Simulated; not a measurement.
# InSe (P6_3/mmc): how G0W0 depends on its starting point, part 2 of 2

Aim: G0W0 for InSe (P6_3/mmc) on several starting functionals, at one mesh, band count and screening cutoff.

G0W0 on several functionals, plane waves, PAW. Known limits of the many-body steps: not at the basis limit; screening runs away on this mesh; no spin-orbit coupling; coarse k mesh.

So far. Step 2 (G0W0 on LDA): The gap on the mesh goes from 0.17 eV to 0.95 eV, a correction of +0.78 eV. The program marks an edge row as in doubt. Between the two edge states, bare exchange in place of the xc potential would open the gap by 4.81 eV, and correlation takes back 4.04 eV.

The database entry behind the starting cell differs from later determinations by our own check (c about 1.7 % long), so it need not match the best structure at ambient conditions.

In doubt: masses and optical values from hybrid runs of this build are listed as unsure (step 4), which bears on the screening that GW takes from such a start.

### 3. G0W0 on PBE

The same correction from a different start measures what one shot leaves open.

This step: G0W0 on PBE, plane waves, PAW; PAW set soft_1.

Contents of input.yaml:

```yaml
crystal:
  lattice:
    - [4.0275, 0.0, 0.0]
    - [-2.01375, 3.487917, 0.0]
    - [0.0, 0.0, 16.795]
  atoms:
    - { symbol: In, position: [0.3333333333, 0.6666666667, 0.1668643278] }
    - { symbol: In, position: [0.6666666667, 0.3333333333, 0.6668643278] }
    - { symbol: In, position: [0.3333333333, 0.6666666667, 0.3331356722] }
    - { symbol: In, position: [0.6666666667, 0.3333333333, 0.8331356722] }
    - { symbol: Se, position: [0.3333333333, 0.6666666667, 0.590195682] }
    - { symbol: Se, position: [0.6666666667, 0.3333333333, 0.090195682] }
    - { symbol: Se, position: [0.3333333333, 0.6666666667, 0.909804318] }
    - { symbol: Se, position: [0.6666666667, 0.3333333333, 0.409804318] }
kpoints:
  mp_grid: { grid: [6, 6, 2] }
hamiltonian:
  xc: pbe
  pseudopotentials: { kind: paw, paw: { folder: soft_1 } }
scf:
  occupations: { method: fixed }
gw:
  n_empty_bands: 457
  ecut_chi: 90
  qp_bands: [v2, c2]
  qp_kpoints: band_edges
  screening: { model: contour_deformation }
```

Started as:

```bash
$ dft run input.yaml --threads 24 --pin off --max-ram 82944MiB --backend cuda --events-out ev --progress --plain --runs-dir out --devices 1 --max-vram 78GiB
```

Numbers of over 12 decimals in the logs are rounded to 6 here.

Output:

```text
GPUs: using 1 of 1 available (devices: 1).
[...]
Crystal: 8 atoms, lattice volume = 235.929 Å³
Basis set: ecut = 420 eV, 4653 PW (Γ)
Bands: 70, of which v1, the nominal top of the filled ones, is band 58 counted from 1 (57 counted from 0)
Symmetry: 24 space group operations
[...]
k-points: 14 of 72
[...]
SCF iter   1: F=—  HF=-44277.258443 eV  |F-HF|=—  |Δ(HF+E_count)|=         —  Δρ=4.94e-2  dr2=2.95e1  ethr=3.10e-3  ⟨swp⟩=4.9  Hψ=3328  notcnv=0  defer=127
[...]
SCF iter   6: F=—  HF=-44272.079169 eV  |F-HF|=—  |Δ(HF+E_count)|=   1.93e-3  Δρ=2.06e-4  dr2=4.18e-4  ethr=1.97e-6  ⟨swp⟩=2.1  Hψ=1137  notcnv=0  defer=140
[...]
SCF iter   8: F=—  HF=-44272.079288 eV  |F-HF|=—  |Δ(HF+E_count)|=   1.62e-5  Δρ=1.75e-5  dr2=1.13e-6  ethr=1.46e-8  ⟨swp⟩=2.1  Hψ=1490  notcnv=0  defer=103
[...]
SCF iter  10: F=-44272.079289 eV  HF=-44272.079289 eV  |F-HF|=9.79e-9  |Δ(HF+E_count)|=   4.89e-8  Δρ=1.60e-6  dr2=5.00e-9  ethr=8.62e-11  ⟨swp⟩=3.4  Hψ=2125  notcnv=0
SCF 1 converged in 10 iterations: F = -44272.079289 eV  dr2 = 5.00e-9
[...]
NSCF: frozen V_eff on 14 k-points
[...]
G₀W₀ screening: q 1/14
[... further progress lines ...]
SCF converged after 10 iterations
Free energy (F): -44272.079289 eV
[...]
Internal energy: -44272.079289 eV  (E = F + TS)
E sigma→0 (E₀):  -44272.079289 eV
Fermi energy:    7.016950 eV
[...]
0    60      8.7671   -10.8874    -3.4497   -14.6078  0.7276     9.0535     9.0379  root
     1    57      6.1118   -15.2239     1.0917   -13.7846  0.7161     5.7233     5.7642  root ?
     1    58      6.1118   -15.2239     1.0917   -13.7846  0.7161     5.7233     5.7642  root ?
     1    59      8.2555   -11.2702    -2.9429   -14.4027  0.7346     8.4506     8.4451  root
     1    60      8.2555   -11.2702    -2.9429   -14.4027  0.7346     8.4506     8.4451  root
     2    57      5.9626   -15.5734     1.3584   -13.5277  0.7137     5.4567     5.2753  root ?
     2    58      6.7848   -16.4275     1.3390   -14.7199  0.7208     6.3559     6.4162  root ?
     2    59      8.6319   -11.1117    -3.3406   -14.7382  0.7349     8.9361     8.9178  root
     2    60      9.1548   -11.1615    -3.6435   -15.1292  0.7245     9.5094     9.4790  root
     3    57      6.4486   -16.2386     1.4566   -14.4056  0.7181     5.9998     6.0722  root ?
     3    58      6.4486   -16.2386     1.4566   -14.4056  0.7181     5.9998     6.0722  root ?
     3    59      8.8773   -11.0395    -3.4502   -14.7832  0.7313     9.1910     9.1706  root
     3    60      8.8773   -11.0395    -3.4502   -14.7832  0.7313     9.1910     9.1706  root
[...]
12    57      5.3370   -15.2103     1.3673   -13.1426  0.7177     4.7924     4.6366  root ?
    12    58      5.3370   -15.2103     1.3673   -13.1426  0.7177     4.7924     4.6366  root ?
    12    59      8.5352    -6.5545    -3.3114    -9.8563  0.7473     8.5255     8.5255  root
    12    60      9.1163    -7.3894    -3.4489   -10.8862  0.7364     9.1643     9.1642  root
    13    57      5.4887   -15.8698     1.4783   -13.6981  0.7140     4.9664     4.7952  root ?
    13    58      5.4887   -15.8698     1.4783   -13.6981  0.7140     4.9664     4.7952  root ?
    13    59      8.7808    -6.8502    -3.3687   -10.2311  0.7435     8.7931     8.7931  root
    13    60      8.7808    -6.8502    -3.3687   -10.2311  0.7435     8.7931     8.7931  root
```

Run time: 17 s. Hardware: 1 × NVIDIA GB200 (shared by 2 runs) with 24 threads of Arm Neoverse V2, shared host; peak memory 2.5 GiB; 43 s of CPU time.

Numbers from this step:

* bands summed: 515
* RPA ε∞ on this mesh (eigenvalues): 8.207, 8.207, 28.92
* plane waves in the screening matrix: 451
* q-points in the mesh: 72
* G0W0 gap on the mesh: 0.9804 eV
* k of the valence top: 0, 0, 0
* k of the conduction bottom: 0, 0, 0
* starting gap on the mesh: 0.3927 eV
* Z at the valence top: 0.7236
* Z at the conduction bottom: 0.7470
* least direct G0W0 gap on the computed points: 0.9804 eV

Against the run with 6×6×2 mesh, 457 empty bands, screening to 90 eV, PAW set soft_1 files on LDA, the gap moves by +0.04 eV, while the start moved by +0.22 eV.

### 4. G0W0 on HSE06

This step: G0W0 on HSE06, plane waves, PAW; PAW set soft_1.

Changes to input.yaml since step 3:

```diff
@@ -17,3 +17,3 @@
 hamiltonian:
-  xc: pbe
+  xc: hse06
   pseudopotentials: { kind: paw, paw: { folder: soft_1 } }
```

Output:

```text
GPUs: using 1 of 1 available (devices: 1).
[...]
davidson cushion auto → on  (no smearing: the cushion is to keep the highest requested band from converging to the state above it; pin scf.eigensolver.cushion to override)
[...]
Crystal: 8 atoms, lattice volume = 235.929 Å³
Basis set: ecut = 420 eV, 4653 PW (Γ)
Bands: 70, of which v1, the nominal top of the filled ones, is band 58 counted from 1 (57 counted from 0)
Symmetry: 24 space group operations
[...]
k-points: 14 of 72
[...]
1    58      5.7392   -15.4797     1.0634   -14.2054  0.7818     5.5275     5.5283  root
     1    59      8.4985   -10.5751    -3.1057   -13.8733  0.8007     8.6915     8.6910  root
     1    60      8.4985   -10.5751    -3.1057   -13.8733  0.8007     8.6915     8.6910  root
[...]
13    57      4.9418   -15.7445     1.4370   -14.0626  0.7787     4.6958     4.6969  root
    13    58      4.9418   -15.7445     1.4370   -14.0626  0.7787     4.6958     4.6969  root
    13    59      8.9092    -6.5183    -3.2513    -9.7742  0.8052     8.9138     8.9138  root
    13    60      8.9092    -6.5183    -3.2513    -9.7742  0.8052     8.9138     8.9138  root
```

Elapsed: 51 s, on 1 × NVIDIA GB200 (shared by 2 runs) with 24 threads; peak memory 3.3 GiB; 2.2 min of CPU time.

Numbers from this step:

| Property | Result |
| --- | --- |
| bands summed | 515 |
| RPA ε∞ on this mesh (eigenvalues) | 6.233, 6.233, 6.693 |
| plane waves in the screening matrix | 451 |
| G0W0 gap on the mesh | 1.482 eV |
| k of the valence top | 0, 0, 0 |
| k of the conduction bottom | 0, 0, 0 |
| starting gap on the mesh | 1.125 eV |
| least direct G0W0 gap on the computed points | 1.482 eV |

Against the run with 6×6×2 mesh, 457 empty bands, screening to 90 eV, PAW set soft_1 files on PBE, the gap moves by +0.50 eV, while the start moved by +0.73 eV.

### 5. Side by side

All on the 6×6×2 mesh with 457 empty bands and screening to 90 eV. Times are wall times on 1 × NVIDIA GB200 (shared by 2 runs) with 24 threads of Arm Neoverse V2, shared host, good to a factor of about two.

| start | starting gap (eV) | shift (eV) | G0W0 gap (eV) | RPA ε∞ (harmonic mean) | Z (valence, conduction) | time |
| --- | --- | --- | --- | --- | --- | --- |
| LDA | 0.17 | +0.78 | 0.95 | 13.45 | 0.63, 0.65 | 20 s |
| PBE | 0.39 | +0.59 | 0.98 | 10.78 | 0.72, 0.75 | 17 s |
| HSE06 | 1.13 | +0.36 | 1.48 | 6.38 | 0.79, 0.81 | 51 s |

The parts of the quasiparticle energy at the two band edges (eV; QP = start + Σx + Σc − Vxc):

| run | edge | start | Σx | Σc | Vxc | Z | QP |
| --- | --- | --- | --- | --- | --- | --- | --- |
| LDA | valence top | 6.70 | -16.17 | 1.05 | -15.01 | 0.63 | 6.58 |
| LDA | conduction bottom | 6.87 | -10.60 | -2.99 | -14.26 | 0.65 | 7.53 |
| PBE | valence top | 7.02 | -16.24 | 1.17 | -14.70 | 0.72 | 6.66 |
| PBE | conduction bottom | 7.41 | -10.46 | -3.08 | -13.77 | 0.75 | 7.64 |
| HSE06 | valence top | 6.60 | -16.30 | 1.07 | -15.04 | 0.79 | 6.41 |
| HSE06 | conduction bottom | 7.72 | -9.99 | -3.16 | -13.32 | 0.81 | 7.90 |

For a hybrid start, Vxc holds its share of exact exchange.

### 6. What came out

```json
{
 "G0W0@LDA": "0.95 eV (start 0.17 eV)",
 "G0W0@PBE": "0.98 eV (start 0.39 eV)",
 "G0W0@HSE06": "1.48 eV (start 1.13 eV)",
 "known limits": "not at the basis limit; screening runs away on this mesh; no spin-orbit coupling; coarse k mesh"
}
```

The starting gaps span 0.96 eV and the G0W0 gaps 0.54 eV. Between LDA and HSE06, 0.54 eV of the 0.96 eV survives, 56 %. The smallest correction, +0.36 eV, is on HSE06, the start nearest to reproducing itself. Bands and cutoff are finite, so the gap is not at the basis limit. The miss can reach some tenths of an eV and take either sign; the mesh is an error of its own. The 6×6×2 mesh is coarse for this cell (its supercell is 24 Å along the shortest edge). The RPA ε∞ on it, from the LDA start, is 9.12 and 278.34; such meshes misread the long-range screening, most where the gap is narrow. For the LDA start: On this mesh the RPA ε∞ passes 90, more than nearly any semiconductor shows; a coarse mesh does this where one point with a narrow direct gap carries much weight. The screening is then too strong, and the G0W0 gap should not be taken as the material's. The many-body steps are scalar-relativistic: spin-orbit coupling is not in them. The program marks a band-edge row as in doubt, so the gap is less sure than its digits.

[Paths, hosts, dates, memory and timing lines, banners, echoed tables and standing remarks are left out of the program output.]

[Logs are printed without paths, hosts, clocks, repeated set-up lines and the standing remarks that a program may print on its own settings, such as how far it seeks lower states.]

[Runs of the session that timed out or met a known fault of the program may be left out.]

[Cells called generated may have been cut or substituted from an entry of the Crystallography Open Database or the Materials Project.]

[Hosts, paths, dates, database ids (printed as entryN), source tags and the programs' standing remarks are cut or masked in the printed files.]
